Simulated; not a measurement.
**CaSn (Cmcm): Migdal–Eliashberg transition temperature**

Wanted: λ, ω_log and Tc of CaSn (Cmcm). The cell shown first is a relaxed one, from steps not shown here.

Method: DFT PBEsol, scalar-relativistic, plane waves, PAW.

### Step 1. The cell after earlier relaxation steps

It takes space group Cmcm (No. 63, orthorhombic). The conventional cell has a = 4.727 Å, b = 11.443 Å, c = 4.340 Å, α = 90.00°, β = 90.00°, γ = 90.00°. Nearest to Ca lie 7 Sn at 3.21 to 3.45 Å. Nearest to Sn lie 2 Sn at 2.91 Å and 7 Ca at 3.21 to 3.45 Å. Farther neighbours are not listed.

### Step 2. Resistivity: q 2×2×2, k 6×6×6, scattering 8×8×8

The run that gives the couplings also evaluates McMillan's and Allen and Dynes's formulas and, where asked, the Eliashberg equations, over a range of μ*.

input.yaml reads:

```yaml
crystal:
  lattice:
    - [2.3637293832, -5.7214213418, 0.0]
    - [2.3637293832, 5.7214213418, 0.0]
    - [0.0, 0.0, 4.3398163943]
  atoms:
    - { symbol: Ca, position: [0.1344524373, 0.8655475627, 0.25] }
    - { symbol: Ca, position: [0.8655475627, 0.1344524373, 0.75] }
    - { symbol: Sn, position: [0.4150826163, 0.5849173837, 0.25] }
    - { symbol: Sn, position: [0.5849173837, 0.4150826163, 0.75] }
kpoints:
  mp_grid: { grid: [6, 6, 6] }
hamiltonian:
  xc: pbesol
scf:
  occupations: { method: methfessel_paxton, width: 0.2 }
output:
  eigenvalues: true
phonons:
  method: dfpt
  qmesh: [2, 2, 2]
  temperatures: { t_max: 1000, t_step: 50 }
  qpath:
    path:
      - [[0.0, 0.0, 0.0], [-0.5, 0.5, 0.0], [-0.29267049, 0.70732951, 0.0]]
      - [[0.29267049, 0.29267049, 0.0], [0.0, 0.0, 0.0], [0.0, 0.0, 0.5], [0.29267049, 0.29267049, 0.5]]
      - [[-0.29267049, 0.70732951, 0.5], [-0.5, 0.5, 0.5], [-0.5, 0.5, 0.0]]
      - [[0.0, 0.0, 0.0], [0.0, 0.5, 0.0], [0.0, 0.5, 0.5], [0.0, 0.0, 0.5], [-0.5, 0.5, 0.5]]
    npoints: 10
  electrical_resistivity:
    mesh: [8, 8, 8]
    temperatures: [20.0, 50.0, 80.0, 100.0, 150.0, 200.0, 273.0, 300.0, 400.0, 500.0, 600.0, 800.0]
  superconductivity: { mesh: [8, 8, 8] }
```

The run is started by

```sh
$ dft run input.yaml --threads 8 --pin off --max-ram 16384MiB --backend cpu --events-out ev --progress --plain --runs-dir out
```

Numbers of over 12 decimals in the logs are rounded to 6 here.

The log of the run:

```text
Warning: phonons: the dynamical matrix that this run interpolates holds no multipole term above the dipole-dipole one, and a site of this crystal is no centre of inversion, so its interpolated transverse optical and acoustic branches and sound speeds can stay off near Gamma, and the density of states and the thermodynamics with them. What a run solves at a wave vector of phonons.qpoints, Gamma apart, where the deck admits one, is free of this, and under fd what a larger phonons.supercell samples
Engine: dft, aarch64-unknown-linux-gnu
Pseudopotentials: kind: paw
Pseudopotential: Ca, paw, valence charge 10, recommended cutoff 420 eV (normal), Ca.paw
Pseudopotential: Sn, paw, valence charge 14, recommended cutoff 420 eV (normal), Sn.paw
Functional definition: PBEsol
  exchange = pbesol_x
  correlation = pbesol_c
Crystal: 4 atoms, lattice volume = 117.382 Å³
Basis set: ecut = 420 eV, 2283 PW (Γ), exchange–correlation on 90×90×60 points (8 copies of the dense FFT grid, shifted against one another)
Bands: 29, of which v1, the nominal top of the filled ones, is band 24 counted from 1 (23 counted from 0)
Symmetry: 8 space group operations
k-points: 52 of 216
Non-local potential: Ca, projectors of the file, l = 0: 3, l = 1: 2, l = 2: 2
Non-local potential: Sn, projectors of the file, l = 0: 2, l = 1: 2, l = 2: 2, l = 3: 2
PAW form: soft (Blöchl's): semilocal exchange-correlation on the pseudo side does not see the compensation charge
PAW frozen core: Ca, regenerated for the run's functional, and the local potential with it (the file was generated under x = pbe(κ = 0.804, μ = 0.219515), c = pbe(β = 0.066725))
PAW frozen core: Sn, regenerated for the run's functional, and the local potential with it (the file was generated under x = pbe(κ = 0.804, μ = 0.219515), c = pbe(β = 0.066725))
PAW one-centre angular grid: Ca, 110 points (default); XC on 64 Gauss nodes
PAW one-centre angular grid: Sn, 590 points (default); XC on 64 Gauss nodes
Initial density: superposition of atomic densities (neutral atoms: chi_scale 0, normalization atom), corrected by the library's trained network
Initial wavefunctions: pseudopotential atomic-orbital guess
Functional: x = pbesol(κ = 0.804, μ = 0.123457), c = pbesol(β = 0.046)
SCF iter   1: F=—  HF=-15489.800163 eV  |F-HF|=—  |Δ(HF+E_count)|=         —  Δρ=3.04e-3  dr2=1.01e-2  ethr=1.77e-3  ⟨swp⟩=9.3  Hψ=8005  notcnv=0
preconditioner: auto → Kerker (q_TF=auto, 2.351 Å⁻¹)  [metal: Δε(μ)=0.014 eV  Ē_g=18.517 eV  σ=0.200 eV  W_gap=0.06  n_scr=26 (ndim 8)  ℏωp=22.7 eV  f_vac=0.000  D(μ)=2.15/eV (n_scr^D=12)]
SCF iter   2: F=—  HF=-15489.797711 eV  |F-HF|=—  |Δ(HF+E_count)|=   2.45e-3  S|Δr|=    0.00e0  Δρ=1.39e-3  dr2=2.78e-3  ethr=2.10e-5  ⟨swp⟩=2.2  Hψ=2818  notcnv=0
SCF iter   3: F=—  HF=-15489.797057 eV  |F-HF|=—  |Δ(HF+E_count)|=   6.54e-4  S|Δr|=    0.00e0  Δρ=3.60e-4  dr2=3.81e-4  ethr=5.78e-6  ⟨swp⟩=2.1  Hψ=2671  notcnv=0
SCF iter   4: F=—  HF=-15489.796991 eV  |F-HF|=—  |Δ(HF+E_count)|=   6.56e-5  S|Δr|=    0.00e0  Δρ=7.78e-5  dr2=2.63e-5  ethr=7.94e-7  ⟨swp⟩=2.0  Hψ=1731  notcnv=0
SCF iter   5: F=—  HF=-15489.796986 eV  |F-HF|=—  |Δ(HF+E_count)|=   5.05e-6  S|Δr|=    0.00e0  Δρ=2.94e-5  dr2=2.15e-6  ethr=5.48e-8  ⟨swp⟩=2.7  Hψ=2451  notcnv=0
SCF iter   6: F=—  HF=-15489.796986 eV  |F-HF|=—  |Δ(HF+E_count)|=   6.28e-7  S|Δr|=    0.00e0  Δρ=8.86e-6  dr2=2.29e-7  ethr=4.49e-9  ⟨swp⟩=2.0  Hψ=1749  notcnv=0
SCF iter   7: F=—  HF=-15489.796985 eV  |F-HF|=—  |Δ(HF+E_count)|=   8.50e-9  S|Δr|=    0.00e0  Δρ=2.83e-6  dr2=1.64e-8  ethr=4.77e-10  ⟨swp⟩=2.4  Hψ=2377  notcnv=0
SCF iter   8: F=—  HF=-15489.796985 eV  |F-HF|=—  |Δ(HF+E_count)|=   2.59e-9  S|Δr|=    0.00e0  Δρ=8.85e-7  dr2=1.18e-9  ethr=3.42e-11  ⟨swp⟩=2.0  Hψ=2655  notcnv=0
SCF iter   9: F=—  HF=-15489.796985 eV  |F-HF|=—  |Δ(HF+E_count)|=  2.96e-10  S|Δr|=    0.00e0  Δρ=1.99e-7  dr2=8.70e-11  ethr=2.46e-12  ⟨swp⟩=2.0  Hψ=2659  notcnv=0
SCF iter  10: F=-15489.796985 eV  HF=-15489.796985 eV  |F-HF|=0.00e0  |Δ(HF+E_count)|=  7.28e-12  S|Δr|=    0.00e0  Δρ=6.42e-8  dr2=5.46e-12  ethr=1.00e-12  ⟨swp⟩=8.0  Hψ=7784  notcnv=0
SCF 1 converged in 10 iterations: F = -15489.796985 eV  dr2 = 5.46e-12
  greatest PAW one-centre occupation: 0.995 electrons in one spin orbital (limit 2), on the Ca atom at site 1 (counted from 0), in its partial waves of l = 0
Initial density: read from a saved state, or passed on in memory by an earlier SCF of this step, an earlier step, the calling program or the single point that the run made first
[...]
eigensolver tolerance schedule: the retry pair's looser diagonalisation over-reported the residual by 362709.78 of it (diagonalisation noise at an unbounded share of the residual, at the tolerance the schedule requests for it); recorded, not acted on — ethr = c·dr2/N_el stays at c = 1.0e-1
preconditioner: auto → Kerker (q_TF=auto, 2.351 Å⁻¹)  [metal: Δε(μ)=0.025 eV  Ē_g=18.573 eV  σ=0.200 eV  W_gap=0.11  n_scr=26 (ndim 8)  ℏωp=22.7 eV  f_vac=0.000  D(μ)=2.15/eV (n_scr^D=12)]
[...]
SCF 2 converged in 3 iterations: F = -15489.796985 eV  dr2 = 8.43e-12
phonons: the bands overlap, so this run is a metal and interpolates without the dipole-dipole term. If the crystal is really an insulator or semiconductor, its LO-TO splitting is missing
NSCF: frozen V_eff on 52 k-points
NSCF: frozen V_eff on 52 k-points
DFPT response loops at q = (0, 0, 0) (fractional): preconditioner auto → Kerker (q_TF=auto, 2.351 Å⁻¹) (partly filled bands, converged f_vac=0.000); β = 1.00, the filter's whole step (`scf.mixing.beta` (0.50) is not read by the response loops under this deck's `scf.mixing.preconditioner`; to damp them name `kerker` or `kerker_dos`, under which they read `scf.mixing.beta`, and type it under 1.00, their step now; both keys bind the ground state too); Broyden in place of MSR1
NSCF: frozen V_eff on 104 k-points
DFPT response loops at q = (0, 0, -0.5) (fractional): mixed as the last ones told, above
NSCF: frozen V_eff on 160 k-points
DFPT response loops at q = (0, -0.5, 0) (fractional): mixed as the last ones told, above
NSCF: frozen V_eff on 160 k-points
DFPT response loops at q = (0, -0.5, -0.5) (fractional): mixed as the last ones told, above
NSCF: frozen V_eff on 104 k-points
DFPT response loops at q = (-0.5, -0.5, 0) (fractional): mixed as the last ones told, above
NSCF: frozen V_eff on 104 k-points
DFPT response loops at q = (-0.5, -0.5, -0.5) (fractional): mixed as the last ones told, above
SCF iter   1: F=—  HF=-15489.800163 eV  |F-HF|=—  |Δ(HF+E_count)|=         —  Δρ=3.04e-3  dr2=1.01e-2  ethr=1.77e-3  ⟨swp⟩=9.3  Hψ=8005  notcnv=0
[...]
800.00      1.1152e2              no      9.2370e1      1.6397e2      7.8218e1        1.2382e2          1.0925e2
  mean free path at 20 K (of a tensor a third of its trace): 1371 nm by what each carries, 993 by the Fermi surface alone
  Hall coefficient in a weak field at 20 K (a third of the trace): -1.442e-10 m³/C (how far it moves between the two finest meshes is not known); by each state's relaxation time: -9.983e-11 m³/C; by a constant relaxation time: -4.582e-11 m³/C
  mean free path at 50 K (of a tensor a third of its trace): 98.6 nm by what each carries, 76.8 by the Fermi surface alone
  Hall coefficient in a weak field at 50 K (a third of the trace): -2.329e-10 m³/C (how far it moves between the two finest meshes is not known); by each state's relaxation time: -2.389e-10 m³/C; by a constant relaxation time: -4.636e-11 m³/C
  mean free path at 80 K (of a tensor a third of its trace): 39.4 nm by what each carries, 32.1 by the Fermi surface alone
  Hall coefficient in a weak field at 80 K (a third of the trace): -2.005e-10 m³/C (how far it moves between the two finest meshes is not known); by each state's relaxation time: -2.100e-10 m³/C; by a constant relaxation time: -4.574e-11 m³/C
  mean free path at 100 K (of a tensor a third of its trace): 27.6 nm by what each carries, 22.8 by the Fermi surface alone
  Hall coefficient in a weak field at 100 K (a third of the trace): -1.891e-10 m³/C (how far it moves between the two finest meshes is not known); by each state's relaxation time: -1.982e-10 m³/C; by a constant relaxation time: -4.519e-11 m³/C
  mean free path at 150 K (of a tensor a third of its trace): 16.0 nm by what each carries, 13.4 by the Fermi surface alone
  Hall coefficient in a weak field at 150 K (a third of the trace): -1.782e-10 m³/C (how far it moves between the two finest meshes is not known); by each state's relaxation time: -1.859e-10 m³/C; by a constant relaxation time: -4.370e-11 m³/C
  mean free path at 200 K (of a tensor a third of its trace): 11.5 nm by what each carries, 9.66 by the Fermi surface alone
  Hall coefficient in a weak field at 200 K (a third of the trace): -1.783e-10 m³/C (how far it moves between the two finest meshes is not known); by each state's relaxation time: -1.849e-10 m³/C; by a constant relaxation time: -4.200e-11 m³/C
  mean free path at 273 K (of a tensor a third of its trace): 8.36 nm by what each carries, 6.97 by the Fermi surface alone
  Hall coefficient in a weak field at 273 K (a third of the trace): -1.877e-10 m³/C (how far it moves between the two finest meshes is not known); by each state's relaxation time: -1.928e-10 m³/C; by a constant relaxation time: -3.899e-11 m³/C
  mean free path at 300 K (of a tensor a third of its trace): 7.65 nm by what each carries, 6.35 by the Fermi surface alone
  Hall coefficient in a weak field at 300 K (a third of the trace): -1.927e-10 m³/C (how far it moves between the two finest meshes is not known); by each state's relaxation time: -1.972e-10 m³/C; by a constant relaxation time: -3.770e-11 m³/C
  mean free path at 400 K (of a tensor a third of its trace): 5.92 nm by what each carries, 4.82 by the Fermi surface alone
  Hall coefficient in a weak field at 400 K (a third of the trace): -2.147e-10 m³/C (how far it moves between the two finest meshes is not known); by each state's relaxation time: -2.165e-10 m³/C; by a constant relaxation time: -3.232e-11 m³/C
  mean free path at 500 K (of a tensor a third of its trace): 4.92 nm by what each carries, 3.93 by the Fermi surface alone
  Hall coefficient in a weak field at 500 K (a third of the trace): -2.381e-10 m³/C (how far it moves between the two finest meshes is not known); by each state's relaxation time: -2.367e-10 m³/C; by a constant relaxation time: -2.637e-11 m³/C
  mean free path at 600 K (of a tensor a third of its trace): 4.25 nm by what each carries, 3.33 by the Fermi surface alone
  Hall coefficient in a weak field at 600 K (a third of the trace): -2.615e-10 m³/C (how far it moves between the two finest meshes is not known); by each state's relaxation time: -2.564e-10 m³/C; by a constant relaxation time: -2.039e-11 m³/C
  mean free path at 800 K (of a tensor a third of its trace): 3.38 nm by what each carries, 2.58 by the Fermi surface alone
  Hall coefficient in a weak field at 800 K (a third of the trace): -3.034e-10 m³/C (how far it moves between the two finest meshes is not known); by each state's relaxation time: -2.905e-10 m³/C; by a constant relaxation time: -9.626e-12 m³/C
  the resistivity times a path that all electrons share, by the Fermi surface of the deck's mesh alone (a third of the trace): 2.792e-15 Ω·m²
  not converged in the mesh (λ; λ_tr; the resistivity at 20 K by 95.71 %; the resistivity at 50 K by 138.56 %; the resistivity at 80 K by 139.08 %; the resistivity at 100 K by 134.67 %; the resistivity at 150 K by 127.66 %; the resistivity at 200 K by 118.61 %; the resistivity at 273 K by 109.59 %; the resistivity at 300 K by 108.05 %; the resistivity at 400 K by 101.91 %; the resistivity at 500 K by 99.04 %; the res [...]
  vibrations of 8 cells: unjudged by the run; compare a larger repeat
  the changes of the potential over all sites missed a rigid shift's by 0.00 % (the site terms' by 0.10 %)
  at the force constants' own smearing the fine mesh and the k-points of their solves give squared frequencies that differ by 13.6 % of the larger at the most, at (-0.5, -0.5, 0)
--- Superconductivity: potentials and phonons of a 2×2×2 supercell ---
           mesh         λ    ħω_log (meV)  μ* declared at (meV)
          8×8×8    0.3582          11.138               13.895
          4×4×4    3.3667          20.555               21.488
  λ by the species' shares of the modes' patterns: Ca 0.1304, Sn 0.2278
  with the Fermi level up to 22.9 meV (the hardest mode) off, states and modes as they are: density of states 0.9911 to 1.1913 /eV of one spin and cell, λ 0.3245 to 0.4017
  transition temperature on the deck's mesh (K), isotropic and anisotropic, restricted to the Fermi surface (FSR) and over the full bandwidth (FBW), and the last with the density of states resolved in a narrower window:
        μ*   McMillan   Allen–Dynes      iso. FSR      iso. FBW    aniso. FSR    aniso. FBW  narrow window
      0.08      0.475         0.482         0.425         0.425         0.471         0.472          0.472
      0.10      0.271         0.274         0.235         0.235         0.271         0.271          0.271
      0.12      0.136         0.137         0.115         0.115         0.140         0.141          0.141
      0.13      0.090         0.091    none_found    none_found    none_found    none_found     none_found
      0.14      0.057         0.057    none_found    none_found    none_found    none_found     none_found
      0.16      0.018         0.018    none_found    none_found    none_found    none_found     none_found
      0.20      0.000         0.000    none_found    none_found    none_found    none_found     none_found
  none_found: no transition down to 0.1 K
  isotope coefficients −∂ln Tc/∂ln M under μ* = 0.13, the force constants as they are, of the isotropic transitions restricted to the Fermi surface and over the full bandwidth: Ca - and -, Sn - and -
  gaps at the Fermi level over the full bandwidth under μ* = 0.1, 0.068 K: 0.022 to 0.054 meV
  not converged in the mesh (λ, the transition temperature): between neighbouring meshes, the two finest first, λ moves by 839.97 % and the anisotropic transition temperature over the full bandwidth at μ* = 0.13 by (not known); converged means that the two finest part by at most 2.00 % and 5.00 %
  vibrations of 8 cells: unjudged by the run; compare a larger repeat
  the changes of the potential over all sites missed a rigid shift's by 0.00 % (the site terms' by 0.10 %)
  at the force constants' own smearing the fine mesh and the k-points of their solves give squared frequencies that differ by 13.6 % of the larger at the most, at (-0.5, -0.5, 0)
[key lines of the parts left out:]
SCF converged after 10 iterations
Free energy (F): -15489.796985 eV
Fermi energy:    8.634607 eV
```

The job ended after 8.5 min (8 threads of Arm Neoverse V1, shared host; peak memory 4.2 GiB).

This step gave:

```yaml
volume_per_atom: 29.35 Å³
metallic_on_mesh: yes
gap_on_the_k_mesh: 0 eV
zero_point_energy: 0.09140 eV/cell
share_of_imaginary_modes_in_the_plain_interpolation_between_solved_wavevectors: 0
highest_frequency_solved_or_plainly_interpolated: 183.8 cm⁻¹
debye_temperature_second_moment: 243 K
resistivity_at_300_k: 44.91 μΩ cm, mean of the axes
coupling_constant_lambda: 0.3582
density_of_states_at_the_fermi_level: 1.077 states/eV a spin and cell
log_mean_phonon_energy_omega_log: 11.14 meV
transport_coupling_constant_lambda_tr: 0.3494, 0.3481, 0.3461 (xx, yy, zz)
drude_plasma_energy: 3.18, 2.491, 3.561 eV (xx, yy, zz)
resistivity_times_mean_free_path: 27.18, 36.63, 19.95 × 10⁻¹⁶ Ω m² (xx, yy, zz)
second_moment_phonon_energy_omega: 13.89 meV
```

An empty cell: under 1 mK by a formula, or no transition down to the floor of the Eliashberg search. Transition temperatures:

```csv
μ*,McMillan Tc (K),Allen–Dynes Tc (K),isotropic Fermi-surface Tc (K),isotropic full bandwidth Tc (K),anisotropic Fermi-surface Tc (K),anisotropic full bandwidth Tc (K),anisotropic narrow window Tc (K)
0.08,0.475,0.482,0.425,0.425,0.471,0.472,0.472
0.1,0.271,0.274,0.235,0.235,0.271,0.271,0.271
0.12,0.136,0.137,0.115,0.115,0.14,0.141,0.141
0.13,0.09,0.0911,-,-,-,-,-
0.14,0.0567,0.0573,-,-,-,-,-
0.16,0.0182,0.0184,-,-,-,-,-
0.2,-,-,-,-,-,-,-
```

(Continued in part 2 of 2.)

[Logs are printed without paths, hosts, clocks, repeated set-up lines and the standing remarks that a program may print on its own settings, such as how far it seeks lower states.]

[Hosts, paths, dates, database ids (printed as entryN), source tags and the programs' standing remarks are cut or masked in the printed files.]
